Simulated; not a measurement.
**How many bands does the GW gap of Cs2SnBr6 (Fm-3m) need?**

How do accuracy and time trade against each other in G0W0 on Cs2SnBr6 (Fm-3m)?

Calculated with an electronic-structure code; G0W0 on LDA, plane waves, PAW.

### Step 1. The structure

The structure is cubic, space group Fm-3m (No. 225). Conventional cell: a = 10.986 Å, b = 10.986 Å, c = 10.986 Å, α = 90.00°, β = 90.00°, γ = 90.00°. Nearest to Cs lie 12 Br at 3.89 Å. Sn has 6 Br at 2.63 Å nearest. Br has 1 Sn at 2.63 Å and 4 Cs at 3.89 Å nearest. Farther neighbours and most contacts between anions are not listed.

The cell and positions are those that the Materials Project relaxed with its own functionals (PBE, PBE+U or r2SCAN), kept fixed. Spin-orbit coupling is left out unless a step names it. The default PAW set here is soft_2. Its files were made with PBE.

### Step 2. 162 empty bands, screening to 36 eV

G0W0 replaces the xc potential by the self-energy, built once from these orbitals. Only a window of levels is corrected, while the sums run over the empty bands that the input names.

The input, input.yaml:

```yaml
crystal:
  lattice:
    - [0.0, 5.4931416073, 5.4931416073]
    - [5.4931416073, 0.0, 5.4931416073]
    - [5.4931416073, 5.4931416073, 0.0]
  atoms:
    - { symbol: Cs, position: [0.75, 0.75, 0.75] }
    - { symbol: Cs, position: [0.25, 0.25, 0.25] }
    - { symbol: Sn, position: [0.0, 0.0, 0.0] }
    - { symbol: Br, position: [0.23935161, 0.23935161, 0.76064839] }
    - { symbol: Br, position: [0.76064839, 0.76064839, 0.23935161] }
    - { symbol: Br, position: [0.76064839, 0.23935161, 0.23935161] }
    - { symbol: Br, position: [0.23935161, 0.76064839, 0.23935161] }
    - { symbol: Br, position: [0.23935161, 0.76064839, 0.76064839] }
    - { symbol: Br, position: [0.76064839, 0.23935161, 0.76064839] }
kpoints:
  mp_grid: { grid: [2, 2, 2] }
hamiltonian:
  xc: lda
scf:
  occupations: { method: fixed }
gw:
  n_empty_bands: 162
  ecut_chi: 36
  qp_bands: [v3, c3]
  qp_kpoints: band_edges
  screening: { model: contour_deformation }
```

Command:

```
$ dft run input.yaml --threads 3 --pin off --max-ram 92160MiB --backend cuda --events-out ev --progress --plain --runs-dir out --devices 1 --max-vram 13GiB  # rebuilt from the run's record
```

Numbers of over 12 decimals in the logs are rounded to 6 here.

Log:

```text
GPUs: using 1 of 1 available (devices: 1).
Engine: dft, x86_64-unknown-linux-gnu
Pseudopotentials: kind: paw
Pseudopotential: Cs, paw, valence charge 9, recommended cutoff 420 eV (normal), Cs.paw
Pseudopotential: Sn, paw, valence charge 14, recommended cutoff 420 eV (normal), Sn.paw
Pseudopotential: Br, paw, valence charge 7, recommended cutoff 420 eV (normal), Br.paw
Functional definition: SPW92
  exchange = slater_x
  correlation = pw_c
device memory: the entry about to start is reckoned to put 4.2 GiB on a device that reports 29.6 GiB free (of which the cap on the GPU budget leaves the run 13.0 GiB)
GPU FFT provider: cuFFT
GPU libraries: cuBLAS 13.8.2, cuFFT 12.4.0, cuSOLVER 12.3.4
Crystal: 9 atoms, lattice volume = 331.507 Å³
Basis set: ecut = 420 eV, 6423 PW (Γ)
Bands: 46, of which v1, the nominal top of the filled ones, is band 37 counted from 1 (36 counted from 0)
Symmetry: 48 space group operations
Space group: Fm-3m (ITA 225), of the structure as read, at distance tolerance 6.9e-5 Å
k-points: 3 of 8
Non-local potential: Cs, projectors of the file, l = 0: 3, l = 1: 2, l = 2: 2, l = 3: 2
Non-local potential: Sn, projectors of the file, l = 0: 2, l = 1: 2, l = 2: 2, l = 3: 2
Non-local potential: Br, projectors of the file, l = 0: 2, l = 1: 2, l = 2: 2
PAW form: soft (Blöchl's): semilocal exchange-correlation on the pseudo side does not see the compensation charge
PAW frozen core: Cs, regenerated for the run's functional, and the local potential with it (the file was generated under x = pbe(κ = 0.804, μ = 0.219515), c = pbe(β = 0.066725))
PAW frozen core: Sn, regenerated for the run's functional, and the local potential with it (the file was generated under x = pbe(κ = 0.804, μ = 0.219515), c = pbe(β = 0.066725))
PAW frozen core: Br, regenerated for the run's functional, and the local potential with it (the file was generated under x = pbe(κ = 0.804, μ = 0.219515), c = pbe(β = 0.066725))
PAW one-centre angular grid: Cs, 194 points (default); XC on 64 Gauss nodes
PAW one-centre angular grid: Sn, 590 points (default); XC on 64 Gauss nodes
PAW one-centre angular grid: Br, 110 points (default); XC on 64 Gauss nodes
Initial density: superposition of atomic densities (neutral atoms: chi_scale 0, normalization atom), corrected by the library's trained network
Initial wavefunctions: pseudopotential atomic-orbital guess
GPU buffer pool allocated for 157464 grid points (all kernels)
GPU transforms: local potential and band sums: pruned to the plane-wave sphere, on 50×54×54
Functional: x = slater, c = lda
SCF iter   1: F=—  HF=-33063.391787 eV  |F-HF|=—  |Δ(HF+E_count)|=         —  Δρ=4.29e-3  dr2=3.76e-2  ethr=1.77e-3  ⟨swp⟩=5.0  Hψ=549  notcnv=0  defer=18
preconditioner: auto → Resta (q_TF=auto, 2.125 Å⁻¹)  ε∞=3.2  [insulator: Δε(μ)=1.199 eV  Ē_g=10.671 eV  n_scr=58 (ndim 8)  ℏωp=15.8 eV  f_vac=0.030  ε∞_Penn≈3.2]
SCF iter   2: F=—  HF=-33063.388356 eV  |F-HF|=—  |Δ(HF+E_count)|=   3.43e-3  Δρ=2.22e-3  dr2=1.13e-2  ethr=5.08e-5  ⟨swp⟩=2.7  Hψ=281  notcnv=0  defer=20
SCF iter   3: F=—  HF=-33063.386293 eV  |F-HF|=—  |Δ(HF+E_count)|=   2.06e-3  Δρ=2.91e-4  dr2=7.67e-4  ethr=1.53e-5  ⟨swp⟩=3.0  Hψ=268  notcnv=0  defer=20
SCF iter   4: F=—  HF=-33063.386159 eV  |F-HF|=—  |Δ(HF+E_count)|=   1.34e-4  Δρ=1.20e-4  dr2=7.94e-5  ethr=1.04e-6  ⟨swp⟩=2.0  Hψ=199  notcnv=0  defer=21
SCF iter   5: F=—  HF=-33063.386155 eV  |F-HF|=—  |Δ(HF+E_count)|=   3.40e-6  Δρ=4.87e-5  dr2=1.01e-5  ethr=1.07e-7  ⟨swp⟩=2.3  Hψ=244  notcnv=0  defer=17
SCF iter   6: F=—  HF=-33063.386157 eV  |F-HF|=—  |Δ(HF+E_count)|=   1.16e-6  Δρ=1.36e-5  dr2=9.37e-7  ethr=1.37e-8  ⟨swp⟩=2.0  Hψ=244  notcnv=0  defer=17
SCF iter   7: F=-33063.386157 eV  HF=-33063.386157 eV  |F-HF|=2.26e-8  |Δ(HF+E_count)|=   1.36e-7  Δρ=2.74e-6  dr2=5.39e-8  ethr=1.35e-10  ⟨swp⟩=16.3  Hψ=827  notcnv=0
SCF 1 converged in 7 iterations: F = -33063.386157 eV  dr2 = 5.39e-8
  greatest PAW one-centre occupation: 0.994 electrons in one spin orbital (limit 2), on the Sn atom at site 2 (counted from 0), in its partial waves of l = 2
device memory: the entry about to start is reckoned to put 5.3 GiB (of the 5.3 GiB reckoned in all, the device holds 0.1 GiB already) on a device that reports 28.9 GiB free (of which the cap on the GPU budget leaves the run 12.9 GiB)
NSCF: frozen V_eff on 3 k-points
the band table was solved once the SCF had ended and its energy, with any forces and stress, was formed, with the checks that follow a solve (623 applications of the Hamiltonian). They found nothing against the state; the energy, forces and stress were not computed again (output.eigenvalues in the input reference)
device memory: the entry about to start is reckoned to put 4.3 GiB on a device that reports 27.8 GiB free (of which the cap on the GPU budget leaves the run 13.0 GiB)
NSCF: frozen V_eff on 3 k-points
G₀W₀ screening: q 1/3
[... further progress lines ...]
device memory: the entry about to start is reckoned to put 1.3 GiB on a device that reports 22.7 GiB free (of which the cap on the GPU budget leaves the run 13.0 GiB)
NSCF: frozen V_eff on 1 k-points
device memory: the entry about to start is reckoned to put 1.3 GiB on a device that reports 22.7 GiB free (of which the cap on the GPU budget leaves the run 13.0 GiB)
NSCF: frozen V_eff on 1 k-points
SCF converged after 7 iterations
Free energy (F): -33063.386157 eV
Harris-Foulkes:  -33063.386157 eV  (|F-HF|=2.26e-8)
Internal energy: -33063.386157 eV  (E = F + TS)
E sigma→0 (E₀):  -33063.386157 eV
Fermi energy:    2.238090 eV
--- Per-component energies (eV) ---
  E_band       = -411.646011
  E_kinetic    = 1275.229446
  E_local      = -3737.960530  (includes V_loc(G=0)·N_el)
  E_nonlocal   = 469.783300
  E_hartree    = 1521.899797
  E_xc         = -2289.065971
  E_vxc        = -977.924389  (∫ρ·V_xc dr)
  E_paw        = -26771.591559  (= ΣΔE_a)
  E_vpaw       = -484.575377  (= ΣTr[D̂ρ^β])
  E_aug_tail   = -0.000004  (compensation charges beyond the density's cutoff)
  E_ewald      = -3533.885714
  E_core_change = 2.205079  (= ΣΔE_core)
  E_smearing   = -0.000000  (= −TS)
  E_closure    = -0.000000  (closes the sum)
  Σ components = -33063.386157   (vs F -33063.386157, Δ=0.00e0)
--- Band table (eV) ---
  k-point 0: bands = [... 33 lower, 1.8257, 2.2381, 2.2381, 2.2381, 3.4677, 6.9133, 7.2662, 7.2662, ... 5 higher]
  k-point 1: bands = [... 33 lower, 1.7892, 1.9814, 1.9979, 1.9979, 4.3378, 6.9247, 8.2047, 8.4611, ... 5 higher]
  k-point 2: bands = [... 33 lower, 1.5659, 1.6048, 1.6048, 2.2168, 4.5825, 8.0541, 8.0541, 8.3738, ... 5 higher]
--- G₀W₀: contour deformation, 6 samples at zero and on the imaginary axis and 2 off it, 8 q-points, 162 empty bands' worth ---
  eigenvalues of the whole cell's RPA ε∞ on this k-mesh (on a slab, of 1 + 4πα/V) = 3.8745, 3.8745, 3.8745; static W/v taken at q = 0 is 0.258098
  bands read: the sum over 199 bands ends inside a degenerate multiplet in 1 slot, whose members it reads at an even weight; the widest, k=0: bands 199 to 201 (counted from 1) at 1/3 each
  gw.qp_kpoints: band_edges: 3 of 3 stored k-points solved, in 1 pass; an edge of the gap read off the rows below is read off those points alone
  `?` marks the rows in doubt; gw_qp.tsv's column doubts and the gw_qp event give each row's grounds
    ik  band        ε_KS         Σx   Σc(E_QP)       V_xc       Z   E_QP_lin       E_QP  E_QP is
     0    35      2.2381   -20.0251     3.0824   -16.4202  0.7575     1.7051     1.7158  root
     0    36      2.2381   -20.0251     3.0824   -16.4202  0.7575     1.7051     1.7158  root
     0    37      2.2381   -20.0251     3.0824   -16.4202  0.7575     1.7051     1.7158  root
     0    38      3.4677   -11.0844    -2.3582   -14.8694  0.7916     4.9062     4.8944  root
     0    39      6.9133    -4.5767    -3.4387    -9.0618  0.8176     8.0226     7.9597  root ?
     0    40      7.2662    -7.1125    -3.3903   -11.9320  0.8307     8.7708     8.6954  root
     1    35      1.9814   -19.6803     3.1167   -15.9940  0.7539     1.3985     1.4119  root
     1    36      1.9979   -19.7646     2.9787   -16.2876  0.7558     1.4899     1.4996  root
     1    37      1.9979   -19.7646     2.9787   -16.2876  0.7558     1.4899     1.4996  root
     1    38      4.3378   -12.4232    -2.4486   -16.5096  0.7864     5.9914     5.9756  root
     1    39      6.9247    -7.0889    -3.3726   -11.8213  0.8012     8.3093     8.2845  root
     1    40      8.2047    -4.8535    -3.5338    -9.5124  0.8126     9.4272     9.3298  root ?
     2    35      1.6048   -19.3088     3.0478   -15.7236  0.7493     1.0547     1.0674  root
     2    36      1.6048   -19.3088     3.0478   -15.7236  0.7493     1.0547     1.0674  root
     2    37      2.2168   -19.9511     3.0703   -16.3565  0.7574     1.6818     1.6925  root
     2    38      4.5825   -12.8579    -2.4798   -17.0322  0.7845     6.2975     6.2769  root
     2    39      8.0541    -8.5115    -3.6201   -13.7607  0.7802     9.7271     9.6831  root
     2    40      8.0541    -8.5115    -3.6201   -13.7607  0.7802     9.7271     9.6831  root
```

Wall time 6.2 s (1 × NVIDIA H100 80GB HBM3 (shared by 6 runs) with 3 threads of AMD EPYC 7R13 (Zen 3), shared host); peak memory 1.2 GiB; 7.2 s of CPU time.

In the SCF lines HF is the Harris–Foulkes energy and dr2 the Hartree energy of the density residual, in eV; the loop may stop once dr2 is under the threshold and the program's other checks hold. Hψ counts applications of the Hamiltonian.

This step gave:

```
bands summed                                 : 199
RPA ε∞ on this mesh (eigenvalues)            : 3.874, 3.874, 3.874
plane waves in the screening matrix          : 169
q-points in the mesh                         : 8
G0W0 gap on the mesh                         : 3.179 eV
k of the valence top                         : 0, 0, 0
k of the conduction bottom                   : 0, 0, 0
starting gap on the mesh                     : 1.230 eV
Z at the valence top                         : 0.7575
Z at the conduction bottom                   : 0.7916
least direct G0W0 gap on the computed points : 3.179 eV
```

The gap on the mesh goes from 1.23 eV to 3.18 eV, a correction of +1.95 eV. Between the two edge states, bare exchange in place of the xc potential would open the gap by 7.39 eV, and correlation takes back 5.44 eV.

### Step 3. 459 empty bands, screening to 72 eV

Another rung: the empty bands reach about as high as the screening cutoff, so the two stay in balance.

Edit input.yaml of step 2 so:

```diff
@@ -22,4 +22,4 @@
 gw:
-  n_empty_bands: 162
-  ecut_chi: 36
+  n_empty_bands: 459
+  ecut_chi: 72
   qp_bands: [v3, c3]
```

Log:

```text
GPUs: using 1 of 1 available (devices: 1).
[...]
GPU FFT provider: cuFFT
GPU libraries: cuBLAS 13.8.2, cuFFT 12.4.0, cuSOLVER 12.3.4
Crystal: 9 atoms, lattice volume = 331.507 Å³
Basis set: ecut = 420 eV, 6423 PW (Γ)
Bands: 46, of which v1, the nominal top of the filled ones, is band 37 counted from 1 (36 counted from 0)
Symmetry: 48 space group operations
[...]
k-points: 3 of 8
[...]
GPU buffer pool allocated for 157464 grid points (all kernels)
[...]
SCF iter   1: F=—  HF=-33063.391787 eV  |F-HF|=—  |Δ(HF+E_count)|=         —  Δρ=4.29e-3  dr2=3.76e-2  ethr=1.77e-3  ⟨swp⟩=5.0  Hψ=549  notcnv=0  defer=18
[...]
SCF iter   7: F=-33063.386157 eV  HF=-33063.386157 eV  |F-HF|=2.26e-8  |Δ(HF+E_count)|=   1.36e-7  Δρ=2.74e-6  dr2=5.39e-8  ethr=1.35e-10  ⟨swp⟩=16.3  Hψ=827  notcnv=0
SCF 1 converged in 7 iterations: F = -33063.386157 eV  dr2 = 5.39e-8
[...]
NSCF: frozen V_eff on 3 k-points
[...]
G₀W₀ screening: q 1/3
[... further progress lines ...]
[...]
SCF converged after 7 iterations
Free energy (F): -33063.386157 eV
[...]
Internal energy: -33063.386157 eV  (E = F + TS)
E sigma→0 (E₀):  -33063.386157 eV
Fermi energy:    2.238090 eV
[...]
--- Band table (eV) ---
  k-point 0: bands = [... 33 lower, 1.8257, 2.2381, 2.2381, 2.2381, 3.4677, 6.9133, 7.2662, 7.2662, ... 5 higher]
  k-point 1: bands = [... 33 lower, 1.7892, 1.9814, 1.9979, 1.9979, 4.3378, 6.9247, 8.2047, 8.4611, ... 5 higher]
  k-point 2: bands = [... 33 lower, 1.5659, 1.6048, 1.6048, 2.2168, 4.5825, 8.0541, 8.0541, 8.3738, ... 5 higher]
[...]
0    35      2.2381   -20.0251     2.7661   -16.4202  0.7519     1.3655     1.3993  root
     0    36      2.2381   -20.0251     2.7661   -16.4202  0.7519     1.3655     1.3993  root
     0    37      2.2381   -20.0251     2.7661   -16.4202  0.7519     1.3655     1.3993  root
     0    38      3.4677   -11.0844    -2.7648   -14.8694  0.7840     4.5387     4.4877  root
     0    39      6.9133    -4.5767    -3.5742    -9.0618  0.8160     7.8615     7.8242  root
     0    40      7.2662    -7.1125    -3.7580   -11.9320  0.8252     8.4321     8.3277  root ?
     1    35      1.9814   -19.6803     2.8186   -15.9940  0.7488     1.0751     1.1138  root
     1    36      1.9979   -19.7646     2.6752   -16.2876  0.7496     1.1653     1.1960  root
     1    37      1.9979   -19.7646     2.6752   -16.2876  0.7496     1.1653     1.1960  root
     1    38      4.3378   -12.4232    -2.9608   -16.5096  0.7781     5.5546     5.4634  root ?
     1    39      6.9247    -7.0889    -3.7198   -11.8213  0.7960     7.9886     7.9373  root
     1    40      8.2047    -4.8535    -3.6961    -9.5124  0.8106     9.2154     9.1675  root
     2    35      1.6048   -19.3088     2.7593   -15.7236  0.7440     0.7431     0.7789  root
     2    36      1.6048   -19.3088     2.7593   -15.7236  0.7440     0.7431     0.7789  root
     2    37      2.2168   -19.9511     2.7563   -16.3565  0.7518     1.3446     1.3785  root
     2    38      4.5825   -12.8579    -3.0242   -17.0322  0.7760     5.8418     5.7325  root ?
     2    39      8.0541    -8.5115    -4.1021   -13.7607  0.7764     9.3181     9.2012  root ?
     2    40      8.0541    -8.5115    -4.1021   -13.7607  0.7764     9.3181     9.2012  root ?
```

Elapsed: 8.6 s, on 1 × NVIDIA H100 80GB HBM3 (shared by 6 runs) with 3 threads; peak memory 1.5 GiB; 11 s of CPU time.

This step gave:

```yaml
bands_summed: 496
rpa_eps_infinity_on_this_mesh_eigenvalues: 3.857, 3.857, 3.857
plane_waves_in_the_screening_matrix: 459
q_points_in_the_mesh: 8
g0w0_gap_on_the_mesh: 3.088 eV
k_of_the_valence_top: 0, 0, 0
k_of_the_conduction_bottom: 0, 0, 0
starting_gap_on_the_mesh: 1.230 eV
z_at_the_valence_top: 0.7519
z_at_the_conduction_bottom: 0.7840
least_direct_g0w0_gap_on_the_computed_points: 3.088 eV
```

Against the run with 2×2×2 mesh, 162 empty bands, screening to 36 eV, the gap moves by −0.09 eV.

### Step 4. 989 empty bands, screening to 120 eV

Edit input.yaml of step 3 so:

```diff
@@ -22,4 +22,4 @@
 gw:
-  n_empty_bands: 459
-  ecut_chi: 72
+  n_empty_bands: 989
+  ecut_chi: 120.0
   qp_bands: [v3, c3]
```

Log:

```text
GPUs: using 1 of 1 available (devices: 1).
[...]
GPU FFT provider: cuFFT
GPU libraries: cuBLAS 13.8.2, cuFFT 12.4.0, cuSOLVER 12.3.4
Crystal: 9 atoms, lattice volume = 331.507 Å³
Basis set: ecut = 420 eV, 6423 PW (Γ)
Bands: 46, of which v1, the nominal top of the filled ones, is band 37 counted from 1 (36 counted from 0)
Symmetry: 48 space group operations
[...]
k-points: 3 of 8
[...]
1    36      1.9979   -19.7646     2.4402   -16.2876  0.7470     0.8972     0.9611  root
[...]
2    37      2.2168   -19.9511     2.5194   -16.3565  0.7494     1.0689     1.1416  root
     2    38      4.5825   -12.8579    -3.2320   -17.0322  0.7728     5.5608     5.5247  root
     2    39      8.0541    -8.5115    -4.2455   -13.7607  0.7764     9.1118     9.0578  root
     2    40      8.0541    -8.5115    -4.2455   -13.7607  0.7764     9.1118     9.0578  root
[key lines of the parts left out:]
SCF converged after 7 iterations
Free energy (F): -33063.386157 eV
Fermi energy:    2.238090 eV
```

Wall time 11 s (1 × NVIDIA H100 80GB HBM3 (shared by 6 runs) with 3 threads); peak memory 2.1 GiB.

Numbers from this step:

```
bands summed                                 : 1026
RPA ε∞ on this mesh (eigenvalues)            : 3.840, 3.840, 3.840
plane waves in the screening matrix          : 965
G0W0 gap on the mesh                         : 3.132 eV
k of the valence top                         : 0, 0, 0
k of the conduction bottom                   : 0, 0, 0
starting gap on the mesh                     : 1.230 eV
least direct G0W0 gap on the computed points : 3.132 eV
```

Against the run with 2×2×2 mesh, 459 empty bands, screening to 72 eV, the gap moves by +0.04 eV.

[end of part 1 of 2]

[Paths, hosts, dates, memory and timing lines, banners, echoed tables and standing remarks are left out of the program output.]

[Logs are printed without paths, hosts, clocks, repeated set-up lines and the standing remarks that a program may print on its own settings, such as how far it seeks lower states.]

[Runs of the session that timed out or met a known fault of the program may be left out.]

[Cells called generated may have been cut or substituted from an entry of the Crystallography Open Database or the Materials Project.]

[Hosts, paths, dates, database ids (printed as entryN), source tags and the programs' standing remarks are cut or masked in the printed files.]
